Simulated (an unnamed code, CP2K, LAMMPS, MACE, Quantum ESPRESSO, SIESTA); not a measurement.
# Amorphous 25SiO2-75GeO2 (mol %) (96 atoms): one relaxed cell, several methods

What does relaxation change in amorphous 25SiO2-75GeO2 (mol %) (96 atoms), and how far do other programs agree with plane waves on the relaxed cell?

These are calculated values.

### Step 1. Set-up

The cell holds 96 atoms (8 Si, 24 Ge and 64 O), with edges of 11.46, 11.46 and 11.46 Å. Recipe: 96 atoms (8 Si, 24 Ge, 64 O) placed at random at 3.3 g/cm³, melted at 5000 K for 10 ps at fixed volume with the Morse and Coulomb pair potential with partial charges (Pedone, Malavasi, Menziani, Cormack and Segre, J. Phys. Chem. B 110, 11780 (2006)). Quenched from 5000 K to 300 K at 50 K/ps and fixed volume, held 5 ps, then minimised at fixed cell. Then the atoms were relaxed with MACE MP-0b3 medium in the fixed cell. Then the atoms were relaxed with CP2K double zeta, PBE.

### Step 2. The relaxation

CP2K double zeta (DZVP-MOLOPT-SR, GTH-PBE potentials, 480 Ry; k-points Γ) took 22 geometry steps and reached its thresholds. It started from the geometry that MACE MP-0b3 medium had relaxed.

```
                                before          after
      energy (meV/atom)              0           -2.7
Ge-O bonds under 2.12 Å  96 at 1.773 Å  96 at 1.780 Å
Si-O bonds under 2.08 Å  32 at 1.641 Å  32 at 1.645 Å
```

Atoms moved by 0.03 Å r.m.s. and 0.06 Å at most, with the common shift taken off.

### Step 3. Local order after relaxation

Density 3.30 g/cm³, 15.68 Å³ an atom.

Pair distribution functions g(r), in bins of 0.2 Å:

```
r (Å)  total   O-O   O-Ge   O-Si  Ge-Ge  Ge-Si  Si-Si
 1.60   1.54  0.00   0.00  13.90   0.00   0.00   0.00
 1.80   3.90  0.00  11.68   0.00   0.00   0.00   0.00
 2.00   0.03  0.00   0.10   0.00   0.00   0.00   0.00
 2.20   0.03  0.00   0.08   0.00   0.00   0.00   0.00
 2.40   0.00  0.00   0.00   0.00   0.00   0.00   0.00
 2.60   0.68  1.52   0.00   0.00   0.00   0.00   0.00
 2.80   1.78  3.91   0.15   0.00   0.00   0.00   0.00
 3.00   1.21  2.18   0.21   0.13   0.93   2.35   0.00
 3.20   0.93  0.70   0.41   0.23   4.08   4.26   3.77
 3.40   0.65  0.56   0.57   0.30   1.81   1.38   1.70
 3.60   0.79  0.60   1.17   0.99   0.32   0.00   0.00
 3.80   1.02  0.75   1.38   1.77   0.57   0.00   0.00
 4.00   1.00  0.59   1.62   1.54   0.13   0.39   0.00
 4.20   1.08  0.68   1.43   1.94   0.58   0.71   3.10
 4.40   1.03  0.65   1.51   1.32   1.06   0.64   0.00
 4.60   1.05  0.78   1.31   1.17   1.69   0.72   0.90
 4.80   1.07  1.23   0.88   0.55   1.53   1.63   0.81
 5.00   0.94  1.18   0.58   0.83   1.16   1.12   0.77
 5.20   1.20  1.61   0.81   0.91   0.76   1.15   2.73
 5.40   1.21  1.64   0.80   0.61   1.29   1.17   1.92
 5.60   0.96  1.05   0.76   0.82   1.33   1.60   0.61
```

Bonds by pair of elements; cutoffs follow the first minimum of g(r), held within bounds set by covalent radii, and pairs that aren't listed don't count as bonded:

```
pair A-B  cutoff (Å)  bonds  mean length (Å)  spread (Å)  shortest (Å)  B about A  A about B
    O-Ge        2.12     96             1.78        0.03          1.74        1.5          4
    O-Si        2.08     32             1.65       0.014          1.61        0.5          4
```

How many atoms have how many bonded neighbours:

```csv
element,mean,2,4
Ge,4,0,24
O,2,64,0
Si,4,0,8
```

Bond angles, per cent of each kind in bins of 5°:

```
angle (°)  O-Ge-O  O-Si-O  Ge-O-Ge  Ge-O-Si
    90–95     2.1     0.0      0.0      0.0
   95–100     4.9     2.1      0.0      0.0
  100–105    16.7    10.4      0.0      0.0
  105–110    32.6    37.5      0.0      0.0
  110–115    25.0    35.4      5.7      0.0
  115–120    11.1    14.6      2.9      0.0
  120–125     6.2     0.0     14.3      7.7
  125–130     1.4     0.0     20.0     15.4
  130–135     0.0     0.0     22.9     19.2
  135–140     0.0     0.0      8.6     11.5
  140–145     0.0     0.0      2.9     19.2
  145–150     0.0     0.0     11.4      7.7
  150–155     0.0     0.0      5.7      0.0
  155–160     0.0     0.0      0.0      3.9
  160–165     0.0     0.0      0.0      3.9
  165–170     0.0     0.0      0.0      3.9
  170–175     0.0     0.0      5.7      7.7
```

Bond angles (no mean is given where the spread exceeds 20°):

| angle | count | mean (°) | spread (°) |
| --- | --- | --- | --- |
| O-Ge-O | 144 | 109 | 6.6 |
| O-Si-O | 48 | 110 | 4.4 |
| Ge-O-Ge | 35 | 134 | 13.6 |
| Ge-O-Si | 26 | 141 | 14.1 |
| Si-O-Si | 3 | 154 | 12 |

Oxygen atoms by the number of network formers (Si, P, Ge, B, Al, As, Ga) bound to them:

```csv
network formers bound to O,O atoms,per cent
0,0,0
1,0,0
2,64,100
```

Network units: each former by its oxygen neighbours and how many of them bridge to another former:

```csv
former,O neighbours,bridging O,atoms
Si,4,4,8
Ge,4,4,24
```

Rings of the network by King's shortest-path rule, up to 12 atoms, one path for each pair of neighbours; H, halogens, alkali and alkaline-earth atoms are left out, and the last column divides by all other atoms, bonded or not:

```csv
ring size (atoms),rings,per network atom
8,4,0.042
10,16,0.167
12,13,0.135
```

Counting bonds as in the table, all Ge atoms have 4, all O atoms have 2 and all Si atoms have 4 bonded neighbours. The O-Ge-O angle averages 109° with a spread of 7°. 100 % of the oxygens bridge two formers (Si and Ge) and 0 % are non-bridging. The commonest Ge unit has 4 oxygens, 4 of them shared with other formers (24 of 24 atoms). Rings of 10 atoms are the most common (48 % of those counted); sizes run from 8 to 12, where the search stops.

### Step 4. The plane-wave reference

Quantum ESPRESSO 7.5: Kohn-Sham DFT, PBE, SSSP efficiency 1.3.0 pseudopotentials, plane waves. Its input for the relaxed cell:

```
&control
  calculation = 'scf'
  pseudo_dir = './pseudo'
  outdir = './tmp'
  disk_io = 'none'
  tprnfor = .true.
  tstress = .true.
/
&system
  ibrav = 0
  nat = 96
  ntyp = 3
  ecutwfc = 60
  ecutrho = 480
  nosym = .true.
  occupations = 'smearing'
  smearing = 'fd'
  degauss = 0.003675
/
&electrons
  conv_thr = 4.8e-07
  electron_maxstep = 100
  mixing_beta = 0.4
  mixing_mode = 'plain'
  diagonalization = 'david'
/
ATOMIC_SPECIES
Si 28.085 Si.upf
Ge 72.630 Ge.upf
O 15.999 O.upf
CELL_PARAMETERS angstrom
11.46030 0.00000 0.00000
0.00000 11.46030 0.00000
0.00000 0.00000 11.46030
ATOMIC_POSITIONS crystal
Si 0.60529 0.28383 0.00867
Si 0.79363 0.30211 0.39397
Si 0.49229 0.30652 0.74349
[... 91 atom lines left out ...]
O 0.53181 0.11235 0.42629
O 0.42556 0.95514 0.56938
K_POINTS gamma
```

Elapsed: 3.8 min, on 4 MPI ranks of Intel Xeon 6975P-C (Granite Rapids), shared host; peak memory 5.1 GiB.

### Step 5. Side by side

CPU times are from a shared host and are rough.

```
                level                    basis or training data  k-points  own r.m.s. force (meV/Å)  difference from the reference (meV/Å)  pressure (GPa)  Kohn-Sham gap (eV)  CPU time  memory (GiB)
              QE, PBE   plane waves, SSSP efficiency, 60/480 Ry         Γ                        85                                      -           -2.41                2.53    15 min           5.1
CP2K triple zeta, PBE     TZV2P-UZH, GTH-PBE potentials, 600 Ry         Γ                        97                                     74           -2.56                2.51         -             -
      SIESTA DZP, PBE  DZP orbitals, shift 0.01 Ry, mesh 400 Ry         Γ                       312                                    352            2.40                2.34         -             -
   MACE MP-0b3 medium        trained on PBE(+U) plane-wave data         -                       109                                     59           -2.28                   -         -             -
```

The gap is the spacing of the highest filled and lowest empty Kohn-Sham level on the mesh; a dash marks partly filled levels, a spacing under 0.15 eV or a method without such levels.

### Step 6. What came out

Relaxation in the fixed cell lowers the energy by 3 meV/atom at its own level and moves atoms by up to 0.06 Å. The reference finds an r.m.s. force of 85 meV/Å there and a pressure of -2.41 GPa, at a geometry that CP2K double zeta made. Forces differ from the reference's by 59 meV/Å (MACE MP-0b3 medium), 74 meV/Å (CP2K triple zeta, PBE) and 352 meV/Å (SIESTA DZP, PBE).

CP2K double zeta is at its own minimum here, so the reference's force is itself a measure of how the two differ. Pressures lie +0.1 GPa (MACE MP-0b3 medium), -0.1 GPa (CP2K triple zeta, PBE) and +4.8 GPa (SIESTA DZP, PBE) from the reference's. The highest filled and lowest empty levels lie 2.53 eV apart in the reference, against 2.51 eV in CP2K triple zeta, PBE and 2.34 eV in SIESTA DZP, PBE. Counting bonds as in the table, all Ge atoms have 4, all O atoms have 2 and all Si atoms have 4 bonded neighbours. 100 % of the oxygens bridge two formers (Si and Ge) and 0 % are non-bridging.

**Limits.** The density was set by the recipe and held. One sample of a disordered cell; defect or tail levels can set the gap. Gaps are read on the mesh, which holds the band edges only if they fold onto it, and semilocal functionals tend to put them under measured ones. The quench rate of 50 K/ps is many orders above laboratory rates, so the cell is likely richer in defects and strain than a real sample. The reference samples only Γ, in a cell whose shortest periodic width is 11 Å. The plane-wave runs aren't exact: their cutoffs and mesh weren't converged further here. SIESTA's automatically made basis is far from complete, and its potentials were converted by us (checked for H, C, O, Si, Ge and Ca alone). Spin–orbit coupling is left out. Where levels are smeared, the DFT runs use Fermi–Dirac occupations at 580 K (0.05 eV), and energies are free energies.

[Logs are printed without paths, hosts, clocks, repeated set-up lines and the standing remarks that a program may print on its own settings, such as how far it seeks lower states.]

[Hosts, paths, dates, database ids (printed as entryN), source tags and the programs' standing remarks are cut or masked in the printed files.]
